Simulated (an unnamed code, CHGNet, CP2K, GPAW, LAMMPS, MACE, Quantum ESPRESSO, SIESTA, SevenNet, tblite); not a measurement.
**GPAW on glassy 62SiO2-21B2O3-8Na2O-8MgO (mol %) (80 atoms): settings against a plane-wave reference**

Wanted: GPAW inputs and outputs for glassy 62SiO2-21B2O3-8Na2O-8MgO (mol %) (80 atoms), checked against a plane-wave reference.

Calculated with GPAW 26.7.0; the method is named at each step.

## (1) Set-up

The cell holds 80 atoms: 15 Si, 10 B, 4 Na, 2 Mg and 49 O. Its edges and angles: a = 9.864 Å, b = 9.864 Å, c = 9.864 Å, α = 90.0°, β = 90.0°, γ = 90.0°. 80 atoms (15 Si, 10 B, 4 Na, 2 Mg, 49 O) placed at random at 2.23 g/cm³, melted at 3000 K for 20 ps at fixed volume with the Buckingham and Coulomb pair potential of Guillot and Sator (Geochim. Cosmochim. Acta 71, 1249 (2007)) with the boron terms of Wang et al. (J. Non-Cryst. Solids 498, 294 (2018)). Quenched from 3000 K to 300 K at 50 K/ps and fixed volume, held 10 ps at zero pressure, then minimised at fixed cell.

The yardstick, on the same geometry:

```
method                                           : Kohn-Sham DFT, PBE, SSSP efficiency 1.3.0 pseudopotentials, plane waves (Quantum ESPRESSO 7.5); sssp-pbe-1.3.0-efficiency, cutoffs 60/480 Ry, Γ point
r.m.s. force component                           : 0.8815 eV/Å
longest force                                    : 3.856 eV/Å
pressure                                         : 0.0683 GPa
gap (highest filled to lowest empty level) : 1.804 eV
time                                             : 1.8 min on 4 MPI ranks of Arm Neoverse V2, shared host
CPU time                                         : 7.4 min
```

## (2) PBE, LCAO dzp, h 0.18 Å

Method: Kohn-Sham DFT, PBE, PAW, atomic orbitals (dzp).

run.py reads:

```python
import numpy as np
from ase.io import read
from gpaw import GPAW, FermiDirac

atoms = read("structure.xyz")
atoms.calc = GPAW(
    mode="lcao",
    basis="dzp",
    h=0.18,
    xc="PBE",
    kpts={"size": (1, 1, 1), "gamma": True},
    occupations=FermiDirac(0.05),
    maxiter=200,
    symmetry={"point_group": False},
    txt="gpaw.txt",
)
energy = atoms.get_potential_energy(force_consistent=True)
forces = atoms.get_forces()
print(f"energy {energy:.6f} eV")
print("forces (eV/A)")
for i, (a, f) in enumerate(zip(atoms, forces)):
    print(f"{i:4d} {a.symbol:2s} {f[0]:10.5f} {f[1]:10.5f} {f[2]:10.5f}")
print(f"Fermi level {atoms.calc.get_fermi_level():.4f} eV")
for k in range(len(atoms.calc.get_ibz_k_points())):
    for s in range(atoms.calc.get_number_of_spins()):
        e = atoms.calc.get_eigenvalues(kpt=k, spin=s)
        n = np.searchsorted(e, atoms.calc.get_fermi_level())
        print(f"k {k} spin {s} levels about the Fermi level:", np.round(e[max(n - 6, 0):n], 4).tolist(), "|", np.round(e[n:n + 6], 4).tolist())
```

structure.xyz reads:

```xyz
80
Lattice="9.86421 0.00000 0.00000 0.00000 9.86421 0.00000 0.00000 0.00000 9.86421" Properties=species:S:1:pos:R:3 pbc="T T T"
Si 3.39112 0.37671 5.01418
Si 0.17203 0.48808 2.84790
Si 6.67886 3.24039 4.77724
Si 8.90620 6.42061 1.05784
Si 9.13002 4.41512 3.38688
Si 4.23964 5.30596 4.45369
Si 1.35426 5.63237 5.19341
Si 6.92468 0.46766 1.79578
Si 0.81242 1.45211 5.82304
Si 1.90951 5.45451 0.49282
Si 7.39510 8.59114 6.59186
Si 2.27173 6.89784 7.84165
Si 1.14681 2.80952 1.30385
Si 0.16069 9.07014 8.03124
Si 6.05258 5.89022 1.40289
B 3.67215 6.85355 1.99178
B 4.32230 9.55556 2.43044
B 4.86592 7.21399 6.53188
B 8.76672 3.50268 6.82761
B 1.64653 8.23178 4.00941
B 5.44948 3.19097 7.85507
B 8.60544 9.15576 0.29652
B 9.02990 3.54184 9.42999
B 5.85668 1.00171 6.14876
B 6.53898 3.18081 0.63871
Na 2.75488 3.53316 7.33167
Na 5.24332 0.22066 8.91172
Na 6.99402 5.63404 8.03529
Na 4.22750 2.73426 2.24657
Mg 6.01914 7.98764 3.96117
Mg 2.21037 8.87453 1.26203
O 2.79236 4.85003 5.13057
O 6.93109 0.27679 6.82554
O 1.29951 6.30964 6.66742
O 9.82899 2.69283 6.42969
O 8.49269 0.48009 2.34413
O 7.98863 3.50939 0.48640
O 5.00934 4.42952 7.41996
O 7.38642 6.23694 0.49153
O 2.35478 6.78529 1.33088
O 0.04577 4.78197 4.77951
O 0.26752 1.14662 4.32467
O 0.27995 3.47348 2.52129
O 7.57621 3.62155 6.11916
O 6.40207 6.42061 2.89011
O 9.16040 8.01694 0.87515
O 3.80305 5.76297 2.94674
O 3.90988 0.06767 1.10242
O 1.41403 8.13067 8.50768
O 0.57686 0.20754 6.84270
O 2.36998 8.94467 4.96663
O 2.48036 5.65032 8.85826
O 0.99204 8.93076 2.99517
O 1.46878 6.87200 4.15846
O 1.17177 1.24841 1.76806
O 9.45702 0.01716 9.33322
[... 20 atom lines left out ...]
O 8.70260 8.24352 7.52225
O 7.25838 9.46471 0.41479
O 4.77073 0.06274 5.80045
O 5.85549 4.28580 1.29645
```

On the command line:

```bash
OMP_NUM_THREADS=1 python run.py > output.txt
```

The program printed:

```text
energy -562.276133 eV
forces (eV/A)
   0 Si    0.45064   -0.92546   -1.34716
   1 Si   -0.92786    0.72990    2.03101
   2 Si    0.48497   -1.01309    1.17441
   3 Si   -1.02857   -0.89432    0.89359
   4 Si   -0.14237    0.27969   -1.36876
   5 Si    0.08856    1.04915   -1.23215
   6 Si    0.81440    1.47022   -0.83516
   7 Si   -0.25196    0.98767   -0.75830
   8 Si   -0.92853   -0.83558   -0.57364
   9 Si   -1.21239    1.00123    0.20034
  10 Si    0.27588    1.72474   -3.38294
  11 Si    0.30966   -0.50111   -1.39769
  12 Si   -3.33828    1.81856    0.35502
  13 Si   -1.49883    0.39780   -0.97646
  14 Si   -0.34617    0.39255    2.72467
  15 B     2.82724    0.05031    0.52077
  16 B    -1.11316   -0.36066   -1.89471
  17 B    -0.14186   -0.48658    0.08122
  18 B    -1.23515   -1.09945    0.41972
  19 B     1.29885   -0.63916    2.06913
  20 B     0.29358    1.68286    0.19733
  21 B    -0.65775   -0.65951   -0.25723
  22 B    -2.51992   -1.01881    1.13796
  23 B     0.44261    1.52405    0.76155
[...]
72 O    -0.06918   -0.58851   -0.31572
  73 O    -0.95045   -0.17556    1.33515
  74 O    -0.79216    0.31730   -1.80741
  75 O     0.82333    1.30749    0.53125
  76 O     0.27686   -1.48590    0.79059
  77 O     0.20097   -0.48532   -0.93595
  78 O    -0.45446   -1.06115    0.55252
  79 O    -0.80284   -1.60691    0.45283
Fermi level 4.9810 eV
k 0 spin 0 levels about the Fermi level: [2.8718, 3.0281, 3.2778, 3.3119, 3.5322, 4.2084] | [5.7535, 6.9035, 7.378, 7.6798, 7.8973, 7.9759]
```

gpaw.txt:

```text
Input parameters:
  mode=LCAO(),
  basis={'default': 'dzp'},
  h=0.18,
  kpts=MonkhorstPack(size=(1, 1, 1), gamma=True),
  maxiter=200,
  occupations=Occupations(name='fermi-dirac', width=0.05, fixmagmom=False),
  symmetry=Symmetry(point_group=False),
  xc=XC(name='PBE')
Unit cell  # Å
| periodic |        x |        y |        z |  lengths |    angles |
|----------|----------|----------|----------|----------|-----------|
|      yes | 9.864210 | 0.000000 | 0.000000 | 9.864210 | 90.000000 |
|      yes | 0.000000 | 9.864210 | 0.000000 | 9.864210 | 90.000000 |
|      yes | 0.000000 | 0.000000 | 9.864210 | 9.864210 | 90.000000 |
Number of symmetries: 1
Symmetry operations  # r_c * U_cc + t_c -> r_c
|   | kind |            matrix            |
|---|------|------------------------------|
| 0 |  E   |  1, 0, 0,  0, 1, 0,  0, 0, 1 |
BZ-sampling:
  Number of BZ points: 1
  Number of IBZ points: 1
  Monkhorst-Pack size: [1, 1, 1]
  Monkhorst-Pack shift: [0, 0, 0]
[... lines left out ...]
Reference energy: -253565.553949  # eV
eigensolver:
density mixing:
  MSR1-Mixer
occupation numbers:
  Fermi-Dirac:
    width: 0.0500  # eV
FastPoissonSolver using
    Stencil: 6*3+1=19 point O(h^6) finite-difference Laplacian
xc functional:
  name: PBE with 2 nearest neighbor stencil
interpolation: tri-quintic # 5. degree polynomial
convergence criteria:
- Maximum [total energy] change in last 3 cyles: 0.0005 eV / valence electron
- Maximum integral of absolute [dens]ity change: 0.0001 electrons / valence electron
- Maximum integral of absolute [eigenst]ate change: 4e-08 eV^2 / valence electron
maximum number of iterations: 200
SCF iterations
|iter     |      energy | eigst |  dens |
|---------|-------------|-------|-------|
|iter:   1| -604.442163 |      c|       |
|iter:   2| -593.890981 |      c| -0.84 |
|iter:   3| -561.822203 |      c| -0.89 |
|iter:   4| -562.151053 |      c| -1.50 |
|iter:   5| -562.316663 |      c| -1.81 |
|iter:   6| -562.277027c|      c| -2.40 |
|iter:   7| -562.276315c|      c| -3.09 |
|iter:   8| -562.276142c|      c| -3.51 |
|iter:   9| -562.276132c|      c| -4.06c|
Converged in 9 steps
Energy contributions relative to reference atoms: (reference = -253565.553949)
Energy contributions:
  Kinetic:         560.510121
  Coulomb:        -501.149902
  Zero:              7.242259
  External:          0.000000
  Xc:             -628.878610
  Entropy:          -0.000001
  Spinorbit:         0.000000
  ----------------------------
  Free energy:    -562.276133
  Extrapolated:   -562.276132
dipole moment: (-74.146335, -114.155068, -28.612534)  # |e|*Ang
Fermi level: 4.981
Eigenvalues  # (at kpt = [0.000, 0.000, 0.000])
| band index |      eig [eV] | occ [0-2] |
|------------|---------------|-----------|
|          0 |       -72.703 |     2.000 |
|        ... |               |           |
|        208 |         2.676 |     2.000 |
|        209 |         2.838 |     2.000 |
[...]
|        223 |         8.210 |     0.000 |
|        ... |               |           |
|        263 |        11.746 |     0.000 |
Gap: 1.545 eV
Transition (v -> c):
  (s=0, k=0, n=215, [0.00, 0.00, 0.00]) -> (s=0, k=0, n=216, [0.00, 0.00, 0.00])
No difference between direct/indirect transitions
```

Banners, paths, timers and routine set-up lines are dropped from the logs unmarked, and long logs keep their key lines alone; longer cuts are marked.

Numbers from this run, and their distance from the reference:

| Item | Value |
| --- | --- |
| r.m.s. force component | 1.016 eV/Å |
| r.m.s. difference of force components | 286.3 meV/Å |
| longest difference of force vectors | 926.3 meV/Å |
| force difference over r.m.s. force | 32.47 % |
| slope of forces against the reference's | 1.112 |
| correlation of force components | 0.9644 |
| gap (highest filled to lowest empty level) | 1.545 eV |
| gap difference | -0.2588 eV |

This run lies far from the reference in forces at the same functional. Basis and potentials both differ; the latter hold 432 valence electrons against the reference's 424.

Length of the force difference by element (eV/Å):

```csv
element,atoms,mean,most
B,10,0.14,0.30
Mg,2,0.21,0.22
Na,4,0.043,0.054
O,49,0.59,0.93
Si,15,0.12,0.20
```

Levels nearest the highest filled one (eV from it): -1.34, -1.18, -0.93, -0.90, -0.68, 0.00, 1.55, 2.70, 3.17, 3.47, 3.69, 3.77.

Local excerpt of 12 atoms (numbers count through the whole input) about O57, picked at random; x, y, z are measured from there.

```
atom      x      y      z  distance (Å)  bonds     Fx     Fy  Fz (eV/Å)
 O57   0.00   0.00   0.00          0.00      2  -0.07  -1.31       0.23
 B21  -0.54   0.17  -1.28          1.40      3   0.29   1.68       0.20
 B25   0.55   0.16   1.37          1.49      4   0.69   1.37      -2.55
 O37   2.00   0.49   1.22          2.39      2   2.14   0.12      -0.54
 O80  -0.13   1.26   2.03          2.39      3  -0.80  -1.61       0.45
 O72  -0.67  -0.96  -2.09          2.40      3  -1.11  -1.05       0.28
 O69   0.42  -1.08   2.12          2.42      3  -0.87  -0.31       1.03
 O38  -0.98   1.41  -1.71          2.42      3  -0.14  -0.62       0.24
Na27  -0.75  -2.80  -0.22          2.91      4   0.22   0.30       0.11
Na28   1.00   2.61  -1.10          3.01      4  -0.41  -0.48       0.10
 B23   3.04   0.52   0.30          3.10      3  -2.52  -1.02       1.14
 O63   2.83   0.99  -1.00          3.16      3  -0.21   0.79      -1.09
```

Atoms are counted from 1 here, from 0 in the log.

Forces lie 32 % from the reference's.

The difference per atom is largest on O (0.59 eV/Å on average, against 0.21 on Mg).

## (3) revPBE, LCAO dzp, h 0.18 Å

Method: Kohn-Sham DFT, revPBE, PAW, atomic orbitals (dzp).

run.py: that of step 2 with these lines changed.

```diff
@@ -9,3 +9,3 @@
     h=0.18,
-    xc="PBE",
+    xc="revPBE",
     kpts={"size": (1, 1, 1), "gamma": True},
```

structure.xyz is that of step 2.

The program printed:

```text
energy -537.421345 eV
forces (eV/A)
   0 Si    0.45279   -0.93289   -1.35771
   1 Si   -0.94690    0.73176    2.04844
   2 Si    0.48273   -1.01996    1.20086
   3 Si   -1.05528   -0.90638    0.89640
   4 Si   -0.15473    0.28702   -1.37548
   5 Si    0.09752    1.06060   -1.24407
   6 Si    0.81867    1.47920   -0.84702
   7 Si   -0.25376    0.99225   -0.76007
   8 Si   -0.92844   -0.83830   -0.57367
   9 Si   -1.22885    1.00927    0.22047
  10 Si    0.28838    1.73903   -3.43502
  11 Si    0.31331   -0.49729   -1.40240
[...]
75 O     0.84203    1.33121    0.50051
  76 O     0.28278   -1.60941    0.81707
  77 O     0.09176   -0.52811   -1.03524
  78 O    -0.48243   -1.15787    0.58734
  79 O    -0.87959   -1.61674    0.48095
Fermi level 5.1825 eV
k 0 spin 0 levels about the Fermi level: [3.0226, 3.1735, 3.4384, 3.4631, 3.6834, 4.3682] | [5.9968, 7.1474, 7.6708, 7.9434, 8.1057, 8.1867]
```

gpaw.txt:

```text
Input parameters:
  mode=LCAO(),
  basis={'default': 'dzp'},
  h=0.18,
  kpts=MonkhorstPack(size=(1, 1, 1), gamma=True),
  maxiter=200,
  occupations=Occupations(name='fermi-dirac', width=0.05, fixmagmom=False),
  symmetry=Symmetry(point_group=False),
  xc=XC(name='revPBE')
[... lines left out ...]
  Fermi-Dirac:
[... lines left out ...]
convergence criteria:
- Maximum [total energy] change in last 3 cyles: 0.0005 eV / valence electron
[... lines left out ...]
Converged in 9 steps
[... lines left out ...]
  Free energy:    -537.421345
[... lines left out ...]
Fermi level: 5.182
[... lines left out ...]
|          0 |       -72.814 |     2.000 |
|        ... |               |           |
|        208 |         2.830 |     2.000 |
|        209 |         2.988 |     2.000 |
[...]
|        223 |         8.430 |     0.000 |
|        ... |               |           |
|        263 |        11.987 |     0.000 |
Gap: 1.629 eV
Transition (v -> c):
  (s=0, k=0, n=215, [0.00, 0.00, 0.00]) -> (s=0, k=0, n=216, [0.00, 0.00, 0.00])
No difference between direct/indirect transitions
```

Numbers from this run, and their distance from the reference:

```
r.m.s. force component                           : 1.047 eV/Å
r.m.s. difference of force components            : 327 meV/Å
longest difference of force vectors              : 1077 meV/Å
force difference over r.m.s. force               : 37.1 %
slope of forces against the reference's          : 1.137
correlation of force components                  : 0.9569
gap (highest filled to lowest empty level) : 1.629 eV
gap difference                                   : -0.1753 eV
```

Against the first run (32 %), the force difference from the reference is 37 %; the model has changed, so this is no error of the program alone.

## (4) PBE, LCAO sz(dzp), h 0.18 Å

Method: Kohn-Sham DFT, PBE, PAW, atomic orbitals (sz(dzp)).

run.py: that of step 3 with these lines changed.

```diff
@@ -7,5 +7,5 @@
     mode="lcao",
-    basis="dzp",
+    basis="sz(dzp)",
     h=0.18,
-    xc="revPBE",
+    xc="PBE",
     kpts={"size": (1, 1, 1), "gamma": True},
```

structure.xyz is that of step 3.

The program printed:

```text
energy -446.302646 eV
forces (eV/A)
   0 Si    1.26825   -0.32861   -0.41092
   1 Si   -2.30061    0.74291    2.03503
   2 Si   -0.59163   -0.62565    0.40449
   3 Si   -0.78308   -0.57056    0.67853
   4 Si   -0.62261   -0.10315   -0.98437
   5 Si    0.84049   -0.02529   -1.03839
[...]
77 O    -1.60473   -0.77886   -2.06508
  78 O     0.26276   -2.50963    1.01789
  79 O    -1.71059   -2.29875    1.09021
Fermi level 5.8016 eV
k 0 spin 0 levels about the Fermi level: [3.948, 4.2235, 4.3485, 4.399, 4.6841, 5.3078] | [6.2954, 7.4861, 7.9837, 8.1484, 8.3094, 8.4097]
```

gpaw.txt:

```text
Input parameters:
  mode=LCAO(),
  basis={'default': 'sz(dzp)'},
  h=0.18,
  kpts=MonkhorstPack(size=(1, 1, 1), gamma=True),
  maxiter=200,
  occupations=Occupations(name='fermi-dirac', width=0.05, fixmagmom=False),
[... lines left out ...]
  Fermi-Dirac:
[... lines left out ...]
convergence criteria:
- Maximum [total energy] change in last 3 cyles: 0.0005 eV / valence electron
[... lines left out ...]
Converged in 10 steps
[... lines left out ...]
  Free energy:    -446.302646
[... lines left out ...]
Fermi level: 5.802
[... lines left out ...]
|        ... |               |           |
|        263 |        13.383 |     0.000 |
Gap: 0.988 eV
Transition (v -> c):
  (s=0, k=0, n=215, [0.00, 0.00, 0.00]) -> (s=0, k=0, n=216, [0.00, 0.00, 0.00])
No difference between direct/indirect transitions
```

Compared with the plane-wave run:

```yaml
r_m_s_force_component: 1.282 eV/Å
r_m_s_difference_of_force_components: 909.9 meV/Å
longest_difference_of_force_vectors: 3420 meV/Å
force_difference_over_r_m_s_force: 103.2 %
slope_of_forces_against_the_reference_s: 1.026
correlation_of_force_components: 0.705
spacing_of_highest_filled_and_lowest_empty_level: 0.9876 eV
gap_difference: -0.8163 eV
```

This is a coarse setting, run to see what it loses.

Against the first run (32 %), the force difference from the reference is 103 %, with 340 basis functions against 1068: the smaller basis costs accuracy.

## (5) Side by side

Differences are against the plane-wave reference, forces as r.m.s. over components; share is that over the reference's r.m.s. force, slope the least-squares factor from reference forces to these. Total energies of different programs have different zeros and aren't compared.

```
                                      run  Δ force, r.m.s. (meV/Å)  share (%)  slope  Δ gap (eV)  cores  CPU time  memory (GiB)
                                reference                        -          -      -           -      4   7.4 min           2.8
             GPAW PBE, LCAO dzp, h 0.18 Å                      286       32.5  1.112      -0.259      1         -             -
          GPAW revPBE, LCAO dzp, h 0.18 Å                      327       37.1  1.137      -0.175      1         -             -
GPAW PBE, LCAO sz(dzp), h 0.18 Å (coarse)                      910        103  1.026      -0.816      1         -             -
```

Rows marked coarse were listed beforehand as settings not expected to be converged; some can still land near the reference.

CPU time is summed over cores on a shared host, where runs went side by side, so it is rough. Memory under MPI is the largest rank's times the ranks.

## (6) Summary of results

- nearest in forces: GPAW PBE, LCAO dzp, h 0.18 Å, 32 %

What this shows: The PBE run in local orbitals, coarse settings apart, differs by 32 % (GPAW PBE, LCAO dzp, h 0.18 Å); basis, grid and potentials can all enter. Rows with another functional or a dispersion term differ by 37 % (GPAW revPBE, LCAO dzp, h 0.18 Å), which mixes the change of model with differences of basis and potentials. Runs with settings chosen to be coarse differ by 103 % (GPAW PBE, LCAO sz(dzp), h 0.18 Å), their programs' other errors included. GPAW PBE, LCAO dzp, h 0.18 Å stiffens the forces by a factor of 1.11 while following their directions (correlation 0.964); the difference isn't even, but is largest on one element. At the same functional, gaps differ from the reference's 1.80 eV by between -0.82 and -0.26 eV. The potentials hold different valence shells: 424 electrons in the reference, 432 in GPAW; this bears on time and differences. The quench rate of 50 K/ps is many orders above laboratory rates, so the cell is likely richer in defects and strain than a real sample. The network of bonds at the start is that of the classical potential that made the cell, and needn't be the one that DFT or experiment would give. The reference's stress is far from hydrostatic: its diagonal is -1.8, -0.2, 2.2 GPa, compression counted positive. The electronic-structure runs sample only Γ, in a cell whose shortest periodic width is 10 Å.

[Also dropped from logs without a mark: logging warnings of Python, and SIESTA's first energy breakdown and zero terms.]

[Logs are printed without paths, hosts, clocks, repeated set-up lines and the standing remarks that a program may print on its own settings, such as how far it seeks lower states.]

[Hosts, paths, dates, database ids (printed as entryN), source tags and the programs' standing remarks are cut or masked in the printed files.]
